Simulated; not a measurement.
**C_Zn (0) in a 54-atom cell of ZnS (F-43m)**

One charge state (0) of a substitutional impurity in ZnS (F-43m), run in a cell of 54 host atoms with 1 Zn taken out and 1 C put in.

Calculated with an electronic-structure code; plane-wave PAW DFT, r2SCAN; relaxation and single points of a defect supercell.

## Step 1: The starting structure

The cell holds 54 atoms: 26 Zn, 27 S and 1 C. Cell: a = 11.435 Å, b = 11.435 Å, c = 11.435 Å, α = 60.0°, β = 60.0°, γ = 60.0°. It derives from ZnS (space group F-43m). Nearest the centre at fractional (0.667, 0.333, 0.667): C47 at 0.00 Å, S22 at 2.33 Å, S40 at 2.33 Å, S24 at 2.33 Å, S28 at 2.33 Å, Zn43 at 3.81 Å, Zn35 at 3.81 Å, Zn11 at 3.81 Å.

Known beforehand: the electronic dielectric constant, 6.09, and the static one, 9.21, computed on the host (DFPT, PBEsol, on the r2SCAN cell), and a cell off the functional's own equilibrium shifts the ionic part.

The cell's shortest repeat is 11.4 Å.

## Step 2: Geometry, r2SCAN

Each atom starts 0.05 Å or so off its site in a random direction: a symmetric start keeps its symmetry, and would miss off-centre moves and Jahn–Teller distortions. Forces are taken at one point at (¼, ¼, ¼).

File q0.relax/input.yaml:

```yaml
crystal:
  lattice:
    - [0.0, 8.08548368, 8.08548368]
    - [8.08548368, 0.0, 8.08548368]
    - [8.08548368, 8.08548368, 0.0]
  atoms:
    - { symbol: Zn, position: [0.0, 0.0, 0.0] }
    - { symbol: S, position: [0.25, 0.25, 0.25] }
    - { symbol: Zn, position: [0.0, 0.0, 0.33333333] }
    - { symbol: S, position: [0.25, 0.25, 0.58333333] }
    - { symbol: Zn, position: [0.0, 0.0, 0.66666667] }
    - { symbol: S, position: [0.25, 0.25, 0.91666667] }
    - { symbol: Zn, position: [0.0, 0.33333333, 0.0] }
    - { symbol: S, position: [0.25, 0.58333333, 0.25] }
    - { symbol: Zn, position: [0.0, 0.33333333, 0.33333333] }
    - { symbol: S, position: [0.25, 0.58333333, 0.58333333] }
    - { symbol: Zn, position: [0.0, 0.33333333, 0.66666667] }
    - { symbol: S, position: [0.25, 0.58333333, 0.91666667] }
    - { symbol: Zn, position: [0.0, 0.66666667, 0.0] }
    - { symbol: S, position: [0.25, 0.91666667, 0.25] }
    - { symbol: Zn, position: [0.0, 0.66666667, 0.33333333] }
    - { symbol: S, position: [0.25, 0.91666667, 0.58333333] }
    - { symbol: Zn, position: [0.0, 0.66666667, 0.66666667] }
    - { symbol: S, position: [0.25, 0.91666667, 0.91666667] }
    - { symbol: Zn, position: [0.33333333, 0.0, 0.0] }
    - { symbol: S, position: [0.58333333, 0.25, 0.25] }
    - { symbol: Zn, position: [0.33333333, 0.0, 0.33333333] }
    - { symbol: S, position: [0.58333333, 0.25, 0.58333333] }
    - { symbol: Zn, position: [0.33333333, 0.0, 0.66666667] }
    - { symbol: S, position: [0.58333333, 0.25, 0.91666667] }
    - { symbol: Zn, position: [0.33333333, 0.33333333, 0.0] }
    - { symbol: S, position: [0.58333333, 0.58333333, 0.25] }
    - { symbol: Zn, position: [0.33333333, 0.33333333, 0.33333333] }
    - { symbol: S, position: [0.58333333, 0.58333333, 0.58333333] }
    - { symbol: Zn, position: [0.33333333, 0.33333333, 0.66666667] }
    - { symbol: S, position: [0.58333333, 0.58333333, 0.91666667] }
    - { symbol: Zn, position: [0.33333333, 0.66666667, 0.0] }
    - { symbol: S, position: [0.58333333, 0.91666667, 0.25] }
    - { symbol: Zn, position: [0.33333333, 0.66666667, 0.33333333] }
    - { symbol: S, position: [0.58333333, 0.91666667, 0.58333333] }
    - { symbol: Zn, position: [0.33333333, 0.66666667, 0.66666667] }
    - { symbol: S, position: [0.58333333, 0.91666667, 0.91666667] }
    - { symbol: Zn, position: [0.66666667, 0.0, 0.0] }
    - { symbol: S, position: [0.91666667, 0.25, 0.25] }
    - { symbol: Zn, position: [0.66666667, 0.0, 0.33333333] }
    - { symbol: S, position: [0.91666667, 0.25, 0.58333333] }
    - { symbol: Zn, position: [0.66666667, 0.0, 0.66666667] }
    - { symbol: S, position: [0.91666667, 0.25, 0.91666667] }
    - { symbol: Zn, position: [0.66666667, 0.33333333, 0.0] }
    - { symbol: S, position: [0.91666667, 0.58333333, 0.25] }
    - { symbol: Zn, position: [0.66666667, 0.33333333, 0.33333333] }
    - { symbol: S, position: [0.91666667, 0.58333333, 0.58333333] }
    - { symbol: C, position: [0.66666667, 0.33333333, 0.66666667] }
    - { symbol: S, position: [0.91666667, 0.58333333, 0.91666667] }
    - { symbol: Zn, position: [0.66666667, 0.66666667, 0.0] }
    - { symbol: S, position: [0.91666667, 0.91666667, 0.25] }
    - { symbol: Zn, position: [0.66666667, 0.66666667, 0.33333333] }
    - { symbol: S, position: [0.91666667, 0.91666667, 0.58333333] }
    - { symbol: Zn, position: [0.66666667, 0.66666667, 0.66666667] }
    - { symbol: S, position: [0.91666667, 0.91666667, 0.91666667] }
  host:
    repeats: [3, 3, 3]
    atoms:
      - { symbol: Zn, position: [0.0, 0.0, 0.0] }
      - { symbol: S, position: [0.75, 0.75, 0.75] }
basis:
  ecutwfc: 500
  xc_grid: 2
hamiltonian:
  xc: r2scan
  pseudopotentials: { kind: paw, paw: { folder: soft_1 } }
kpoints:
  mp_grid: { grid: [1, 1, 1], shift: [0.25, 0.25, 0.25] }
scf:
  occupations: { method: fixed }
  max_iter: 80
output:
  forces: true
  charged_corrections:
    epsilon: 6.09
    static_epsilon: 9.21
    defect_position: [0.666667, 0.333333, 0.666667]
relax:
  f_tol: 0.02
  max_steps: 80
  random_displacement: { amplitude: 0.05, seed: 7318 }
checkpoint:
  write: "../q0.relax.run"
  compress: false
  write_wavefunctions: true
  write_every: 100000
```

The run is started by

```
$ dft run input.yaml --threads 4 --pin off --max-ram 15073MiB --backend cpu --events-out ev --progress --plain --runs-dir out
```

Numbers of over 12 decimals in the logs are rounded to 6 here.

What it wrote:

```text
[... repeated set-up lines and file paths are left out, and long positions are rounded to six places ...]
Engine: dft, aarch64-unknown-linux-gnu
Pseudopotentials: kind: paw
Pseudopotential: Zn, paw, valence charge 12, recommended cutoff 500 eV (meta_gga), soft_1/Zn.paw
Pseudopotential: S, paw, valence charge 6, recommended cutoff 500 eV (meta_gga), soft_1/S.paw
Pseudopotential: C, paw, valence charge 4, recommended cutoff 500 eV (meta_gga), soft_1/C.paw
Functional definition: r2SCAN
  parameter k0 = 0.174
  parameter k1 = 0.065
  parameter a1 = 4.9479
  exchange = r2scan_x(k0 = k0, k1 = k1, a1 = a1)
  correlation = r2scan_c
Crystal: 54 atoms, lattice volume = 1057.178 Å³
Basis set: ecut = 500 eV, 26813 PW (Γ), exchange–correlation on 180×180×180 points (8 copies of the dense FFT grid, shifted against one another)
Bands: 293, of which v1, the nominal top of the filled ones, is band 239 counted from 1 (238 counted from 0)
Symmetry: 1 space group operations
k-points: 1
Non-local potential: Zn, projectors of the file, l = 0: 2, l = 1: 2, l = 2: 3, l = 3: 1
Non-local potential: S, projectors of the file, l = 0: 2, l = 1: 2, l = 2: 1
Non-local potential: C, projectors of the file, l = 0: 2, l = 1: 2, l = 2: 1
PAW form: soft (Blöchl's): semilocal exchange-correlation on the pseudo side does not see the compensation charge
PAW frozen core: Zn, regenerated for the run's functional (the file was generated under x = pbe(κ = 0.804, μ = 0.219515), c = pbe(β = 0.066725))
PAW frozen core: S, regenerated for the run's functional (the file was generated under x = pbe(κ = 0.804, μ = 0.219515), c = pbe(β = 0.066725))
PAW frozen core: C, regenerated for the run's functional (the file was generated under x = pbe(κ = 0.804, μ = 0.219515), c = pbe(β = 0.066725))
PAW one-centre angular grid: Zn, 590 points (default); XC on 160 Gauss nodes
PAW one-centre angular grid: S, 302 points (default); XC on 160 Gauss nodes
PAW one-centre angular grid: C, 302 points (default); XC on 219 of its mesh's 2255 points in the sphere
Initial density: superposition of atomic densities (chi_scale 0.1, normalization cell, long waves kept (reshape's long-wave potential 0.26 eV rms))
Initial wavefunctions: pseudopotential atomic-orbital guess
Functional: x = r2scan, c = r2scan; τ floored in thin density (d = 2e-4 eV/Å³)
SCF iter   1: F=—  HF=-111222.125888 eV  |F-HF|=—  |Δ(HF+E_count)|=         —  Δρ=5.56e-2  dr2=2.44e1  dr2_τ=5.52e-1  ethr=3.10e-3  ⟨swp⟩=5.0  Hψ=1072  notcnv=0  defer=48
preconditioner: auto → Resta (q_TF=auto, 2.390 Å⁻¹)  ε∞=5.4  [insulator: Δε(μ)=1.771 eV  Ē_g=11.852 eV  n_scr=258 (ndim 8)  ℏωp=25.0 eV  f_vac=0.000  ε∞_Penn≈5.4]
SCF iter   2: F=—  HF=-111218.916791 eV  |F-HF|=—  |Δ(HF+E_count)|=    3.21e0  Δρ=1.88e-2  dr2=3.48e0  dr2_τ=1.07e-1  ethr=3.10e-3  ⟨swp⟩=3.0  Hψ=539  notcnv=0  defer=50
SCF iter   3: F=—  HF=-111218.910004 eV  |F-HF|=—  |Δ(HF+E_count)|=   6.79e-3  Δρ=1.31e-2  dr2=1.33e0  dr2_τ=1.72e-2  ethr=7.28e-4  ⟨swp⟩=2.0  Hψ=533  notcnv=0  defer=51
SCF iter   4: F=—  HF=-111218.841347 eV  |F-HF|=—  |Δ(HF+E_count)|=   6.87e-2  Δρ=4.39e-3  dr2=1.45e-1  dr2_τ=5.28e-3  ethr=2.77e-4  ⟨swp⟩=2.0  Hψ=456  notcnv=0  defer=52
SCF iter   5: F=—  HF=-111218.859984 eV  |F-HF|=—  |Δ(HF+E_count)|=   1.86e-2  Δρ=1.49e-3  dr2=2.89e-2  dr2_τ=2.30e-3  ethr=3.02e-5  ⟨swp⟩=3.0  Hψ=535  notcnv=0  defer=52
SCF iter   6: F=—  HF=-111218.861300 eV  |F-HF|=—  |Δ(HF+E_count)|=   1.32e-3  Δρ=4.29e-4  dr2=2.50e-3  dr2_τ=1.70e-4  ethr=6.04e-6  ⟨swp⟩=4.0  Hψ=461  notcnv=0  defer=52
SCF iter   7: F=—  HF=-111218.862503 eV  |F-HF|=—  |Δ(HF+E_count)|=   1.20e-3  Δρ=2.03e-4  dr2=3.77e-4  dr2_τ=6.12e-6  ethr=5.23e-7  ⟨swp⟩=2.0  Hψ=457  notcnv=0  defer=52
SCF iter   8: F=—  HF=-111218.862723 eV  |F-HF|=—  |Δ(HF+E_count)|=   2.20e-4  Δρ=2.26e-4  dr2=2.81e-4  dr2_τ=3.31e-6  ethr=7.88e-8  ⟨swp⟩=2.0  Hψ=482  notcnv=0  defer=52
SCF iter   9: F=—  HF=-111218.862566 eV  |F-HF|=—  |Δ(HF+E_count)|=   1.57e-4  Δρ=3.31e-5  dr2=6.86e-6  dr2_τ=2.47e-7  ethr=5.87e-8  ⟨swp⟩=2.0  Hψ=455  notcnv=0  defer=52
SCF iter  10: F=-111218.862576 eV  HF=-111218.862576 eV  |F-HF|=1.27e-7  |Δ(HF+E_count)|=   1.04e-5  Δρ=1.13e-5  dr2=9.85e-7  dr2_τ=5.53e-8  ethr=1.44e-9  ⟨swp⟩=4.0  Hψ=1002  notcnv=0
SCF 1 converged in 10 iterations: F = -111218.862576 eV  dr2 = 9.85e-7
  greatest PAW one-centre occupation: 0.984 electrons in one spin orbital (limit 2), on the Zn atom at site 38 (counted from 0), in its partial waves of l = 2
relax step   1: F+E_penalty+E_count = -111218.86257619 eV  Δ(F+E_penalty+E_count) = +0.000e0 eV  max|allowed force component| = 9.774e-1 eV/Å  Δτ_max = 0.0000 Å  (10 SCF iters, dr2 threshold 1.00e-5 eV, accepted)
[... the SCF cycles and remarks between the steps are left out from here to the last step ...]
relax step   2: F+E_penalty+E_count = -111219.44199355 eV  Δ(F+E_penalty+E_count) = -5.794e-1 eV  max|allowed force component| = 4.565e-1 eV/Å  Δτ_max = 0.1162 Å  (6 SCF iters, dr2 threshold 5.97e-5 eV, accepted)
relax step   3: F+E_penalty+E_count = -111219.64108407 eV  Δ(F+E_penalty+E_count) = -1.991e-1 eV  max|allowed force component| = 1.799e-1 eV/Å  Δτ_max = 0.1192 Å  (7 SCF iters, dr2 threshold 1.30e-5 eV, accepted)
relax step   4: F+E_penalty+E_count = -111219.66341473 eV  Δ(F+E_penalty+E_count) = -2.233e-2 eV  max|allowed force component| = 1.186e-1 eV/Å  Δτ_max = 0.0567 Å  (6 SCF iters, dr2 threshold 5.02e-6 eV, accepted)
relax step   5: F+E_penalty+E_count = -111219.67485237 eV  Δ(F+E_penalty+E_count) = -1.144e-2 eV  max|allowed force component| = 3.794e-2 eV/Å  Δτ_max = 0.0343 Å  (7 SCF iters, dr2 threshold 2.18e-6 eV, accepted)
SCF iter   1: F=—  HF=-111219.672355 eV  |F-HF|=—  |Δ(HF+E_count)|=         —  Δρ=3.76e-4  dr2=1.11e-3  dr2_τ=2.97e-3  ethr=4.00e-6  ⟨swp⟩=5.0  Hψ=706  notcnv=0  defer=52
SCF iter   2: F=—  HF=-111219.675084 eV  |F-HF|=—  |Δ(HF+E_count)|=   2.73e-3  Δρ=1.88e-4  dr2=1.78e-4  dr2_τ=6.21e-6  ethr=2.33e-7  ⟨swp⟩=2.0  Hψ=560  notcnv=0  defer=52
SCF iter   3: F=—  HF=-111219.675130 eV  |F-HF|=—  |Δ(HF+E_count)|=   4.59e-5  Δρ=6.38e-5  dr2=2.40e-5  dr2_τ=9.80e-7  ethr=3.72e-8  ⟨swp⟩=2.0  Hψ=482  notcnv=0  defer=51
SCF iter   4: F=—  HF=-111219.675767 eV  |F-HF|=—  |Δ(HF+E_count)|=   6.37e-4  Δρ=2.80e-5  dr2=5.83e-6  dr2_τ=1.44e-7  ethr=5.03e-9  ⟨swp⟩=2.0  Hψ=482  notcnv=0  defer=50
SCF iter   5: F=—  HF=-111219.675765 eV  |F-HF|=—  |Δ(HF+E_count)|=   1.57e-6  Δρ=8.39e-6  dr2=1.04e-6  dr2_τ=2.52e-8  ethr=1.22e-9  ⟨swp⟩=2.0  Hψ=455  notcnv=0  defer=50
SCF iter   6: F=—  HF=-111219.675765 eV  |F-HF|=—  |Δ(HF+E_count)|=   4.25e-8  Δρ=3.28e-6  dr2=1.70e-7  dr2_τ=3.09e-9  ethr=2.18e-10  ⟨swp⟩=2.0  Hψ=482  notcnv=0  defer=50
SCF iter   7: F=-111219.675765 eV  HF=-111219.675765 eV  |F-HF|=1.16e-8  |Δ(HF+E_count)|=   2.87e-8  Δρ=1.18e-6  dr2=2.09e-8  dr2_τ=1.74e-9  ethr=2.09e-11  ⟨swp⟩=4.0  Hψ=1014  notcnv=0
SCF 6 converged in 7 iterations: F = -111219.675765 eV  dr2 = 2.09e-8
relax step   6: F+E_penalty+E_count = -111219.67576530 eV  Δ(F+E_penalty+E_count) = -9.129e-4 eV  max|allowed force component| = 1.256e-2 eV/Å  Δτ_max = 0.0063 Å  (7 SCF iters, accepted)
NSCF: frozen V_eff on 1 k-points
the band table was solved once a step of the walk had ended and its energy, with any forces and stress, was formed, with the checks that follow a solve (1297 applications of the Hamiltonian). They found nothing against the state; [...]
iter 1 solved again at ethr=4.40e-12 eV; its pass at ethr=3.10e-3 eV (dr2=2.10e-8 eV) is discarded
SCF iter   1: F=—  HF=-111219.675765 eV  |F-HF|=—  |Δ(HF+E_count)|=         —  Δρ=1.18e-6  dr2=2.09e-8  dr2_τ=1.74e-9  ethr=4.40e-12  ⟨swp⟩=2.0  Hψ=1052  notcnv=0
SCF iter   2: F=-111219.675765 eV  HF=-111219.675765 eV  |F-HF|=4.95e-10  |Δ(HF+E_count)|=   1.51e-9  Δρ=4.38e-7  dr2=3.21e-9  dr2_τ=2.44e-10  ethr=4.38e-12  ⟨swp⟩=4.0  Hψ=987  notcnv=0
SCF 7 converged in 2 iterations: F = -111219.675765 eV  dr2 = 3.21e-9
NSCF: frozen V_eff on 1 k-points
the band table was solved once a step of the walk had ended and its energy, with any forces and stress, was formed, with the checks that follow a solve (906 applications of the Hamiltonian). They found nothing against the state; [...]
SCF converged after 2 iterations
Free energy (F): -111219.675765 eV
Harris-Foulkes:  -111219.675765 eV  (|F-HF|=4.95e-10)
Internal energy: -111219.675765 eV  (E = F + TS)
E sigma→0 (E₀):  -111219.675765 eV
Fermi energy:    6.224212 eV
--- Per-component energies (eV) ---
  E_band       = -85.729141
  E_kinetic    = 6724.816399
  E_local      = -59597.029872  (includes V_loc(G=0)·N_el)
  E_nonlocal   = 22445.182268
  E_hartree    = 22789.966038
  E_xc         = -4126.591120
  E_vxc        = -3796.228932  (∫ρ·V_xc dr)
  E_paw        = -66586.793293  (= ΣΔE_a)
  E_vpaw       = -11627.042122  (= ΣTr[D̂ρ^β])
  E_aug_tail   = 0.001782  (compensation charges beyond the density's cutoff)
  E_vtau       = 184.639273  (kinetic-family band-sum trace: ∫τ·v_τ [+ j·A + Jᵃ·Aᵃ] dr)
  E_ewald      = -32861.491453
  E_core_change = -7.736514  (= ΣΔE_core)
  E_smearing   = -0.000000  (= −TS)
  E_closure    = -0.000000  (closes the sum)
  Σ components = -111219.675765   (vs F -111219.675765, Δ=0.00e0)
--- Forces (eV/Å), atoms counted from 1 ---
  atom   1  Zn     0.00400250     0.00088060    -0.00332591
  atom   2  S     -0.00582127    -0.00382600    -0.00302920
  [... 8 atoms left out ...]
  atom  11  Zn    -0.00166085     0.00370568     0.00224695
  [... 10 atoms left out ...]
  atom  22  S     -0.00283380     0.00378593     0.00250976
  [... 1 atom left out ...]
  atom  24  S      0.00538525    -0.00075661    -0.00262508
  atom  25  Zn     0.00089554     0.01257243     0.00149603
  [... 2 atoms left out ...]
  atom  28  S     -0.00296425    -0.00006872     0.00062106
  [... 6 atoms left out ...]
  atom  35  Zn     0.00606790    -0.00061491    -0.00031054
  [... 4 atoms left out ...]
  atom  40  S     -0.00463841    -0.00317785     0.00303316
  [... 2 atoms left out ...]
  atom  43  Zn     0.00037228    -0.00051430     0.00177788
  [... 3 atoms left out ...]
  atom  47  C     -0.00749657    -0.00137933    -0.01145766
  [... 5 atoms left out ...]
  atom  53  Zn     0.00251022     0.00149141     0.00069297
  [... 1 atom left out ...]
  max |Σ_I F_I| component: 6.38e-4 eV/Å
--- Band table (eV) ---
  k-point 0: bands = ["-8.6646", "-8.0173", "-7.7151", "-7.5541", [... 285 left out ...] "12.6409", "12.6416", "12.6431", "12.8146"]
--- Relaxed structure (6 steps of the walk, 6 accepted, 0 SCFs on fresh bases) ---
  F+E_penalty+E_count = -111219.67576530 eV   max|allowed force component| = 1.256e-2 eV/Å
  atoms:
    - { symbol: Zn, position: [-0.000673, -0.000464, -0.001384] }
    - { symbol: S, position: [0.250647, 0.251354, 0.250052] }
    [... 8 atoms left out ...]
    - { symbol: Zn, position: [-0.002802, 0.332253, 0.664013] }
    [... 10 atoms left out ...]
    - { symbol: S, position: [0.594683, 0.262147, 0.594491] }
    [... 1 atom left out ...]
    - { symbol: S, position: [0.583997, 0.251215, 0.906199] }
    - { symbol: Zn, position: [0.334195, 0.333059, -0.001191] }
    [... 2 atoms left out ...]
    - { symbol: S, position: [0.582820, 0.577245, 0.582550] }
    [... 6 atoms left out ...]
    - { symbol: Zn, position: [0.334017, 0.668122, 0.664404] }
    [... 4 atoms left out ...]
    - { symbol: S, position: [0.907022, 0.251044, 0.583540] }
    [... 2 atoms left out ...]
    - { symbol: Zn, position: [0.664307, 0.332242, -0.003117] }
    [... 3 atoms left out ...]
    - { symbol: C, position: [0.666839, 0.334471, 0.666469] }
    [... 5 atoms left out ...]
    - { symbol: Zn, position: [0.664082, 0.666124, 0.663564] }
    [... 1 atom left out ...]
```

It took 2.5 min on 4 threads of Arm Neoverse V2, shared host; peak memory 2.8 GiB; 9.6 min of CPU time.

Relaxation path:

| step | energy less that of the first step (eV) | largest force component (eV/Å) |
| --- | --- | --- |
| 1 | 0.0000 | 0.9774 |
| 2 | -0.5794 | 0.4565 |
| 3 | -0.7785 | 0.1799 |
| 4 | -0.8008 | 0.1186 |
| 5 | -0.8123 | 0.0379 |
| 6 | -0.8132 | 0.0126 |

The atoms that moved most (Å, from the sites as typed, ahead of the random displacement, the mean shift of all atoms taken out):

| atom | dx | dy | dz | length |
| --- | --- | --- | --- | --- |
| S22 | 0.186 | 0.190 | 0.185 | 0.324 |
| S24 | -0.077 | -0.071 | 0.010 | 0.105 |
| S40 | 0.008 | -0.068 | -0.075 | 0.102 |
| S28 | -0.058 | -0.002 | -0.059 | 0.082 |
| Zn45 | 0.043 | 0.044 | 0.039 | 0.073 |
| Zn29 | 0.038 | 0.042 | 0.041 | 0.070 |
| Zn41 | 0.041 | 0.040 | 0.041 | 0.070 |
| Zn43 | -0.036 | -0.036 | -0.033 | 0.061 |

The largest force component ends at 0.0126 eV/Å, within the tolerance of 0.02 eV/Å. The energy fell by 0.81 eV, counted from the randomly displaced start.

Neighbours of C47 at the end:

| atom | distance (Å) |
| --- | --- |
| S22 | 2.021 |
| S24 | 2.239 |
| S40 | 2.243 |
| S28 | 2.267 |
| Zn11 | 3.751 |
| Zn43 | 3.751 |
| Zn45 | 3.760 |
| Zn53 | 3.760 |
| Zn41 | 3.762 |
| Zn29 | 3.762 |
| Zn25 | 3.802 |
| Zn9 | 3.804 |
| Zn5 | 3.804 |
| Zn37 | 3.804 |
| Zn51 | 3.810 |
| Zn35 | 3.810 |

(Part 1 of 2 ends here.)

[Logs are printed without paths, hosts, clocks, repeated set-up lines and the standing remarks that a program may print on its own settings, such as how far it seeks lower states.]

[Hosts, paths, dates, database ids (printed as entryN), source tags and the programs' standing remarks are cut or masked in the printed files.]

[A defect's name tells the site on which it was built; relaxed atoms can leave that site.]

[For some hosts the program warned that the k-mesh of the response run may be too coarse for force constants and the static dielectric constant; such warnings are not shown here.]
